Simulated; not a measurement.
# Phonons of TiPd (Pm-3m) against volume

Aim: how the phonons of TiPd (Pm-3m) shift with volume, and the thermal expansion that follows.

Main program and level: unnamed code; DFT PBEsol, scalar-relativistic, plane waves, PAW; PAW set soft_1.

## 1. The starting structure

It takes space group Pm-3m (No. 221, cubic). The conventional cell has a = 3.132 Å, b = 3.132 Å, c = 3.132 Å, α = 90.00°, β = 90.00°, γ = 90.00°. Nearest to Ti lie 8 Pd at 2.71 Å. Pd has 8 Ti at 2.71 Å nearest. Farther neighbours are not listed.

## 2. Phonons on a q mesh

The cell comes from relaxations at this level that are not shown. Stability and thermal properties need the whole zone. Linear response on a 4×4×4 q mesh gives force constants as far as a supercell of that size would.

Contents of input.yaml:

```yaml
crystal:
  lattice:
    - [3.1319259469, 0.0, 0.0]
    - [0.0, 3.1319259469, 0.0]
    - [0.0, 0.0, 3.1319259469]
  atoms:
    - { symbol: Ti, position: [0.5, 0.5, 0.5] }
    - { symbol: Pd, position: [0.0, 0.0, 0.0] }
kpoints:
  mp_grid: { grid: [16, 16, 16] }
hamiltonian:
  xc: pbesol
  pseudopotentials: { kind: paw, paw: { folder: soft_1 }, xc_functional: pbe }
scf:
  occupations: { method: methfessel_paxton, width: 0.2 }
output:
  eigenvalues: true
phonons:
  method: dfpt
  qmesh: [4, 4, 4]
  temperatures: { t_max: 1000, t_step: 50 }
  qpath:
    path:
      - [[0.0, 0.0, 0.0], [0.0, 0.5, 0.0], [0.5, 0.5, 0.0], [0.0, 0.0, 0.0], [0.5, 0.5, 0.5], [0.0, 0.5, 0.0]]
      - [[0.5, 0.5, 0.5], [0.5, 0.5, 0.0]]
    npoints: 10
```

Command:

```sh
$ dft run input.yaml --threads 4 --pin off --max-ram 10240MiB --backend cpu --events-out ev --progress --plain --runs-dir out
```

Numbers of over 12 decimals in the logs are rounded to 6 here.

What it wrote:

```text
Engine: dft, aarch64-unknown-linux-gnu
Pseudopotentials: kind: paw
Pseudopotential: Ti, paw, valence charge 12, recommended cutoff 420 eV (normal), soft_1/Ti.paw
Pseudopotential: Pd, paw, valence charge 18, recommended cutoff 420 eV (normal), soft_1/Pd.paw
Functional definition: PBEsol
  exchange = pbesol_x
  correlation = pbesol_c
Crystal: 2 atoms, lattice volume = 30.721 Å³
Basis set: ecut = 420 eV, 619 PW (Γ), exchange–correlation on 48×48×48 points (8 copies of the dense FFT grid, shifted against one another)
Bands: 19, of which v1, the nominal top of the filled ones, is band 15 counted from 1 (14 counted from 0)
Symmetry: 48 space group operations
k-points: 165 of 4096
Non-local potential: Ti, projectors of the file, l = 0: 3, l = 1: 2, l = 2: 3, l = 3: 1
Non-local potential: Pd, projectors of the file, l = 0: 2, l = 1: 2, l = 2: 2, l = 3: 1
PAW form: soft (Blöchl's): semilocal exchange-correlation on the pseudo side does not see the compensation charge
PAW frozen core: Ti, regenerated for the run's functional, and the local potential with it (the file was generated under x = pbe(κ = 0.804, μ = 0.219515), c = pbe(β = 0.066725))
PAW frozen core: Pd, regenerated for the run's functional, and the local potential with it (the file was generated under x = pbe(κ = 0.804, μ = 0.219515), c = pbe(β = 0.066725))
PAW one-centre angular grid: Ti, 590 points (default); XC on 64 Gauss nodes
PAW one-centre angular grid: Pd, 590 points (default); XC on 64 Gauss nodes
Initial density: superposition of atomic densities (chi_scale 0.1, normalization cell, long waves kept (reshape's long-wave potential 0.00 eV rms))
Initial wavefunctions: pseudopotential atomic-orbital guess
Functional: x = pbesol(κ = 0.804, μ = 0.123457), c = pbesol(β = 0.046)
SCF iter   1: F=—  HF=-9396.319330 eV  |F-HF|=—  |Δ(HF+E_count)|=         —  Δρ=6.30e-1  dr2=2.03e2  ethr=3.10e-3  ⟨swp⟩=5.0  Hψ=27094  notcnv=0
automatic band count: the SCF goes on with 23 bands, as 19 were too few: they end inside the smearing window of the response
preconditioner: auto → none  [metal: Δε(μ)=0.005 eV  Ē_g=7.869 eV  σ=0.200 eV  W_gap=0.02  n_scr=6 (ndim 8)  ℏωp=25.1 eV  f_vac=0.000  D(μ)=5.75/eV (n_scr^D=92)  sad-step TF]
SCF iter   2: F=—  HF=-9389.835323 eV  |F-HF|=—  |Δ(HF+E_count)|=    6.48e0  S|Δr|=    0.00e0  Δρ=5.09e-1  dr2=1.36e2  ethr=3.10e-3  ⟨swp⟩=2.0  Hψ=8390  notcnv=0  defer=194
SCF iter   3: F=—  HF=-9381.666166 eV  |F-HF|=—  |Δ(HF+E_count)|=    8.17e0  S|Δr|=    0.00e0  Δρ=6.41e-2  dr2=6.32e-1  ethr=3.10e-3  ⟨swp⟩=3.4  Hψ=8307  notcnv=0  defer=192
SCF iter   4: F=—  HF=-9381.601742 eV  |F-HF|=—  |Δ(HF+E_count)|=   6.44e-2  S|Δr|=    0.00e0  Δρ=2.71e-2  dr2=2.92e-1  ethr=2.11e-3  ⟨swp⟩=3.0  Hψ=8499  notcnv=0  defer=225
SCF iter   5: F=—  HF=-9381.570008 eV  |F-HF|=—  |Δ(HF+E_count)|=   3.17e-2  S|Δr|=    0.00e0  Δρ=7.72e-3  dr2=3.26e-2  ethr=9.75e-4  ⟨swp⟩=2.0  Hψ=4232  notcnv=0  defer=225
SCF iter   6: F=—  HF=-9381.567053 eV  |F-HF|=—  |Δ(HF+E_count)|=   2.96e-3  S|Δr|=    0.00e0  Δρ=5.08e-3  dr2=1.18e-2  ethr=1.09e-4  ⟨swp⟩=1.1  Hψ=3658  notcnv=0  defer=225
SCF iter   7: F=—  HF=-9381.565683 eV  |F-HF|=—  |Δ(HF+E_count)|=   1.37e-3  S|Δr|=    0.00e0  Δρ=9.58e-4  dr2=4.93e-4  ethr=3.92e-5  ⟨swp⟩=1.0  Hψ=3638  notcnv=0  defer=225
SCF iter   8: F=—  HF=-9381.565625 eV  |F-HF|=—  |Δ(HF+E_count)|=   5.83e-5  S|Δr|=    0.00e0  Δρ=1.67e-4  dr2=1.44e-5  ethr=1.64e-6  ⟨swp⟩=1.3  Hψ=3937  notcnv=0  defer=224
SCF iter   9: F=—  HF=-9381.565628 eV  |F-HF|=—  |Δ(HF+E_count)|=   3.58e-6  S|Δr|=    0.00e0  Δρ=3.80e-5  dr2=7.53e-7  ethr=4.80e-8  ⟨swp⟩=1.2  Hψ=3631  notcnv=0  defer=224
SCF iter  10: F=—  HF=-9381.565627 eV  |F-HF|=—  |Δ(HF+E_count)|=   1.34e-6  S|Δr|=    0.00e0  Δρ=3.39e-7  dr2=4.21e-11  ethr=2.51e-9  ⟨swp⟩=1.5  Hψ=3769  notcnv=0  defer=224
SCF iter  11: F=—  HF=-9381.565627 eV  |F-HF|=—  |Δ(HF+E_count)|=   1.07e-9  S|Δr|=    0.00e0  Δρ=2.84e-7  dr2=3.50e-11  ethr=1.00e-12  ⟨swp⟩=10.7  Hψ=18865  notcnv=0
SCF iter  12: F=-9381.565627 eV  HF=-9381.565627 eV  |F-HF|=1.82e-12  |Δ(HF+E_count)|=  1.82e-12  S|Δr|=    0.00e0  Δρ=9.89e-8  dr2=4.42e-12  ethr=1.00e-12  ⟨swp⟩=3.1  Hψ=12396  notcnv=0
SCF 1 converged in 12 iterations: F = -9381.565627 eV  dr2 = 4.42e-12
  greatest PAW one-centre occupation: 0.999 electrons in one spin orbital (limit 2), on the Pd atom at site 1 (counted from 0), in its partial waves of l = 0
Initial density: read from a saved state, or passed on in memory by an earlier SCF of this step, an earlier step, the calling program or the single point that the run made first
iter 1 solved again at ethr=9.75e-9 eV; its pass at ethr=3.10e-3 eV (dr2=2.93e-6 eV) is discarded
SCF iter   1: F=—  HF=-9381.565627 eV  |F-HF|=—  |Δ(HF+E_count)|=         —  Δρ=2.60e-7  dr2=3.15e-11  ethr=9.75e-9  ⟨swp⟩=2.8  Hψ=21142  notcnv=0
eigensolver tolerance schedule: the retry pair's looser diagonalisation over-reported the residual by 92755.55 of it (diagonalisation noise at 0.41 of the residual, at the tolerance the schedule requests for it); recorded, not acted on — ethr = c·dr2/N_el stays at c = 1.0e-1
preconditioner: auto → none  [metal: Δε(μ)=0.014 eV  Ē_g=4.765 eV  σ=0.200 eV  W_gap=0.06  n_scr=6 (ndim 8)  ℏωp=25.1 eV  f_vac=0.000  D(μ)=3.19/eV (n_scr^D=32)]
SCF iter   2: F=-9381.565627 eV  HF=-9381.565627 eV  |F-HF|=5.46e-12  |Δ(HF+E_count)|=   2.97e-9  S|Δr|=    0.00e0  Δρ=1.13e-7  dr2=4.61e-12  ethr=1.00e-12  ⟨swp⟩=1.7  Hψ=9967  notcnv=0
SCF 2 converged in 2 iterations: F = -9381.565627 eV  dr2 = 4.61e-12
phonons: the bands overlap, so this run is a metal and interpolates without the dipole-dipole term. If the crystal is really an insulator or semiconductor, its LO-TO splitting is missing
NSCF: frozen V_eff on 165 k-points
WARN: eigensolver did not converge in 8 slots of this pass, the one above among them; of largest residual over every band (k=82): 1 band(s) unlocked (lowest unlocked band 22, counted from 0; max residual 6.38e-5 eV among the unlocked bands, 6.38e-5 eV over every band); of lowest unlocked band (k=1): band 22
NSCF: frozen V_eff on 405 k-points
DFPT response loops at q = (0, 0, 0) (fractional): preconditioner auto → Kerker (q_TF=auto, 2.718 Å⁻¹) (partly filled bands, converged f_vac=0.000); β = 1.00, the filter's whole step (`scf.mixing.beta` (0.50) is not read by the response loops under this deck's `scf.mixing.preconditioner`; to damp them name `kerker` or `kerker_dos`, under which they read `scf.mixing.beta`, and type it under 1.00, their step now; both keys bind the ground state too); Broyden in place of MSR1
NSCF: frozen V_eff on 2592 k-points
DFPT response loops at q = (0, 0, 0.25) (fractional): mixed as the last ones told, above
NSCF: frozen V_eff on 1458 k-points
DFPT response loops at q = (0, 0, -0.5) (fractional): mixed as the last ones told, above
NSCF: frozen V_eff on 4608 k-points
DFPT response loops at q = (0, 0.25, 0.25) (fractional): mixed as the last ones told, above
NSCF: frozen V_eff on 2592 k-points
DFPT response loops at q = (0, 0.25, -0.5) (fractional): mixed as the last ones told, above
NSCF: frozen V_eff on 1458 k-points
DFPT response loops at q = (0, -0.5, -0.5) (fractional): mixed as the last ones told, above
NSCF: frozen V_eff on 4352 k-points
DFPT response loops at q = (0.25, 0.25, 0.25) (fractional): mixed as the last ones told, above
NSCF: frozen V_eff on 4608 k-points
DFPT response loops at q = (0.25, 0.25, -0.5) (fractional): mixed as the last ones told, above
NSCF: frozen V_eff on 2592 k-points
DFPT response loops at q = (0.25, -0.5, -0.5) (fractional): mixed as the last ones told, above
NSCF: frozen V_eff on 810 k-points
DFPT response loops at q = (-0.5, -0.5, -0.5) (fractional): mixed as the last ones told, above
SCF converged after 12 iterations
Stability not checked: this state was not tested for a lower state beside it, because cold or Methfessel-Paxton smearing, or corrected tetrahedra, fill the levels in a way that the test cannot read (fill_not_monotonic; see scf.lower_state_search)
Free energy (F): -9381.565627 eV
Harris-Foulkes:  -9381.565627 eV  (|F-HF|=1.82e-12)
Internal energy: -9381.564224 eV  (E = F + TS)
E sigma→0 (E₀):  -9381.565276 eV
Entropy (-TS):   -0.001403 eV (-0.702 meV/atom)
Fermi energy:    17.646558 eV
--- Per-component energies (eV) ---
  E_band       = -310.273111
  E_kinetic    = 729.711608
  E_local      = -2806.277341  (includes V_loc(G=0)·N_el)
  E_nonlocal   = 431.558650
  E_hartree    = 1127.213048
  E_xc         = -254.281186
  E_vxc        = -321.510617  (∫ρ·V_xc dr)
  E_paw        = -4760.988704  (= ΣΔE_a)
  E_vpaw       = -598.181569  (= ΣTr[D̂ρ^β])
  E_aug_tail   = 0.000150  (compensation charges beyond the density's cutoff)
  E_ewald      = -3848.942359
  E_core_change = 0.441910  (= ΣΔE_core)
  E_smearing   = -0.001403  (= −TS)
  E_closure    = -0.000000  (closes the sum)
  Σ components = -9381.565627   (vs F -9381.565627, Δ=0.00e0)
--- Band table (eV; the first three rows and the last of 165) ---
  k-point 0: bands = [... 11 lower, 14.4902, 14.4902, 14.4902, 18.1162, 18.1162, 19.9041, 19.9041, 19.9041, ... 4 higher]
  k-point 1: bands = [... 11 lower, 14.4772, 14.4772, 14.5044, 18.0698, 18.1332, 19.7977, 19.7977, 19.8806, ... 4 higher]
  k-point 2: bands = [... 11 lower, 14.4407, 14.4407, 14.5457, 17.9353, 18.1771, 19.5211, 19.5211, 19.8131, ... 4 higher]
  k-point 164: bands = [... 11 lower, 15.7014, 15.7014, 15.8320, 15.8320, 15.8320, 20.1053, 20.1053, 24.6982, ... 4 higher]
--- Phonons (Γ-DFPT): 2 representative perturbations + reference (Σ response iterations 7) ---
  ASR residual: 1.083e-4 → 0.000e0 eV/Å²; symmetrization residual: 5.378e-7 eV/Å²
  ASR residual per site (eV/Å²): 1.55e-5 1.08e-4
  Γ frequencies (cm⁻¹): 0.00 0.00 0.00 175.25 175.25 175.25
--- Phonons (arbitrary-q DFPT): 10 irreducible q on the 4×4×4 mesh ---
  q = [0.0000, 0.0000, 0.0000] (star 1, of the zone-centre solve; hermiticity 2.88e-7, symmetrization 3.75e-12): -0.00 -0.00 0.00 175.25 175.25 175.25
  q = [0.0000, 0.0000, 0.2500] (star 6, 4 solved perturbations in 4032 linear systems a pass and spin channel, the states on 1296 of 4096 k-point pairs; hermiticity 3.79e-7, symmetrization 7.14e-13): 54.46 54.46 70.66 171.48 171.48 181.88
  q = [0.0000, 0.0000, -0.5000] (star 3, 4 solved perturbations in 2268 linear systems a pass and spin channel, the states on 729 of 4096 k-point pairs; hermiticity 1.90e-13, symmetrization 1.16e-12): 78.08 84.52 84.52 166.84 166.84 242.76
  q = [0.0000, 0.2500, 0.2500] (star 12, 4 solved perturbations in 7056 linear systems a pass and spin channel, the states on 2304 of 4096 k-point pairs; hermiticity 4.48e-7, symmetrization 2.37e-13): -67.04 23.81 66.76 160.76 189.73 190.43
  q = [0.0000, 0.2500, -0.5000] (star 12, 6 solved perturbations on 1296 of 4096 k-point pairs; hermiticity 2.48e-7, symmetrization 5.58e-14): -65.66 -44.35 72.14 160.16 199.64 245.20
  q = [0.0000, -0.5000, -0.5000] (star 3, 4 solved perturbations in 2268 linear systems a pass and spin channel, the states on 729 of 4096 k-point pairs; hermiticity 8.01e-8, symmetrization 3.75e-13): -84.76 -84.76 42.84 158.08 238.28 238.28
  q = [0.2500, 0.2500, 0.2500] (star 8, 2 solved perturbations on 2176 of 4096 k-point pairs; hermiticity 8.55e-7, symmetrization 5.74e-12): -86.62 -23.33 -23.33 181.48 181.48 192.24
  q = [0.2500, 0.2500, -0.5000] (star 12, 4 solved perturbations in 7056 linear systems a pass and spin channel, the states on 2304 of 4096 k-point pairs; hermiticity 1.55e-7, symmetrization 1.52e-12): -74.14 -52.53 64.31 174.87 184.75 237.42
  q = [0.2500, -0.5000, -0.5000] (star 6, 4 solved perturbations in 4032 linear systems a pass and spin channel, the states on 1296 of 4096 k-point pairs; hermiticity 4.29e-7, symmetrization 1.77e-13): -45.38 -45.38 45.10 161.14 228.20 228.20
  q = [-0.5000, -0.5000, -0.5000] (star 1, 2 solved perturbations on 405 of 4096 k-point pairs; hermiticity 7.98e-13, symmetrization 7.42e-12): 50.69 50.69 50.69 210.38 210.38 210.38
  sum rule: each row above includes the acoustic sum rule's correction from the zone centre's row sums; it moved no ω² by more than (0.53 cm⁻¹)²
  mesh force constants: q→R imaginary residual 4.00e-18; ASR residual 1.083e-4 → 0.000e0 eV/Å²; symmetrization residual 2.442e-15 eV/Å²
  interpolated dispersion: 62 rows × 6 modes
  density of states and harmonic sums: on the 20×20×20 q-mesh, interpolated from the force constants of a 4×4×4 supercell (no non-analytic term)
  largest difference from the sums on the solved wave vectors: F 3.47e-2 eV, S 4.48e-5 and C_V 1.04e-5 eV/K
  zero-point energy: 0.040899 eV/cell   skipped modes (ω ≤ 0): 410, of them read as no rigid motion or as one in doubt: 407 (1.523e0 modes/cell left out, lowest -89.90 cm⁻¹)   left out of the sums: 2.54e-1 of the cell's modes: C_V's classical limit lies that fraction below 3 k_B per atom; for a crystal, a wire or a layer, F and S can be off by more, and a phonons.interpolated_qmesh denser along its periods is the remedy for the sampling
```

It took 11 min on 4 threads of Arm Neoverse V1, shared host; peak memory 3.7 GiB; 43 min of CPU time.

Numbers from this step:

* volume per atom: 15.36 Å³
* gap on the k-mesh: 0 eV
* sum-rule residual before enforcement: 1.08e-4 eV/Å²
* lowest frequency on the path: -89.04 cm⁻¹
* point group: m-3m
* highest frequency on the path or at a solved wavevector: 245.6 cm⁻¹
* highest optical mode at the zone centre (no LO-TO term): 175.2 cm⁻¹
* lowest optical zone-centre mode: 175.2 cm⁻¹
* lowest mode on the q mesh (acoustic modes at Γ apart): -86.62 cm⁻¹

Frequencies (cm⁻¹) solved at each irreducible wavevector; negative means imaginary. Frequencies by wavevector, by row:

```
q in reciprocal lattice units  star  mode 1  mode 2  mode 3  mode 4  mode 5  mode 6
                        0 0 0     1       0       0       0   175.2   175.2   175.2
                     0 0 0.25     6    54.5    54.5    70.7   171.5   171.5   181.9
                     0 0 -0.5     3    78.1    84.5    84.5   166.8   166.8   242.8
                  0 0.25 0.25    12     -67    23.8    66.8   160.8   189.7   190.4
                  0 0.25 -0.5    12   -65.7   -44.4    72.1   160.2   199.6   245.2
                  0 -0.5 -0.5     3   -84.8   -84.8    42.8   158.1   238.3   238.3
               0.25 0.25 0.25     8   -86.6   -23.3   -23.3   181.5   181.5   192.2
               0.25 0.25 -0.5    12   -74.1   -52.5    64.3   174.9   184.8   237.4
               0.25 -0.5 -0.5     6   -45.4   -45.4    45.1   161.1   228.2   228.2
               -0.5 -0.5 -0.5     1    50.7    50.7    50.7   210.4   210.4   210.4
```

Symmetry leaves 10 wavevectors to solve. The lowest mode among them, the acoustic zeros apart, lies at q = (0.25, 0.25, 0.25) and is imaginary, 86.6i cm⁻¹, so the energy falls along it.

## 3. Relaxing at another volume, volume ratio 0.97

The volume is scaled by 0.97 and held; symmetry leaves nothing to relax, so this is a single point. The modes can then be followed against volume.

input.yaml, the sections that differ from step 2:

```yaml
crystal:
  lattice:
    - [3.1002881682, 0.0, 0.0]
    - [0.0, 3.1002881682, 0.0]
    - [0.0, 0.0, 3.1002881682]
  atoms:
    - { symbol: Ti, position: [0.5, 0.5, 0.5] }
    - { symbol: Pd, position: [0.0, 0.0, 0.0] }
output:
  forces: true
  stress: true
  eigenvalues: true
# kpoints, hamiltonian, scf: as in step 2
# phonons: removed
```

What it wrote:

```text
[...]
Crystal: 2 atoms, lattice volume = 29.799 Å³
Basis set: ecut = 420 eV, 587 PW (Γ), exchange–correlation on 48×48×48 points (8 copies of the dense FFT grid, shifted against one another)
Bands: 19, of which v1, the nominal top of the filled ones, is band 15 counted from 1 (14 counted from 0)
Symmetry: 48 space group operations
[...]
k-points: 165 of 4096
[...]
--- Band table (eV; the first three rows and the last of 165) ---
  k-point 0: bands = [... 11 lower, 15.0582, 15.0582, 15.0582, 18.8134, 18.8134, 20.6831, 20.6831, 20.6831]
  k-point 1: bands = [... 11 lower, 15.0448, 15.0448, 15.0731, 18.7638, 18.8315, 20.5703, 20.5703, 20.6581]
  k-point 2: bands = [... 11 lower, 15.0071, 15.0071, 15.1164, 18.6205, 18.8787, 20.2777, 20.2777, 20.5862]
  k-point 164: bands = [... 11 lower, 16.3283, 16.3283, 16.4248, 16.4248, 16.4248, 20.8895, 20.8895, 25.6102]
[key lines of the parts left out:]
SCF converged after 11 iterations
Free energy (F): -9381.550037 eV
Fermi energy:    18.325848 eV
P = ⅓ Tr σ = 5.5725 GPa (55.725 kbar)
```

It took 2.4 s on 4 threads; peak memory 0.39 GiB.

This step gave:

```
pressure        : 5.573 GPa
volume per atom : 14.90 Å³
```

The run ends at a pressure of 5.57 GPa.

(Part 1 of 2 ends here.)

[Logs are printed without paths, hosts, clocks, repeated set-up lines and the standing remarks that a program may print on its own settings, such as how far it seeks lower states.]

[Hosts, paths, dates, database ids (printed as entryN), source tags and the programs' standing remarks are cut or masked in the printed files.]
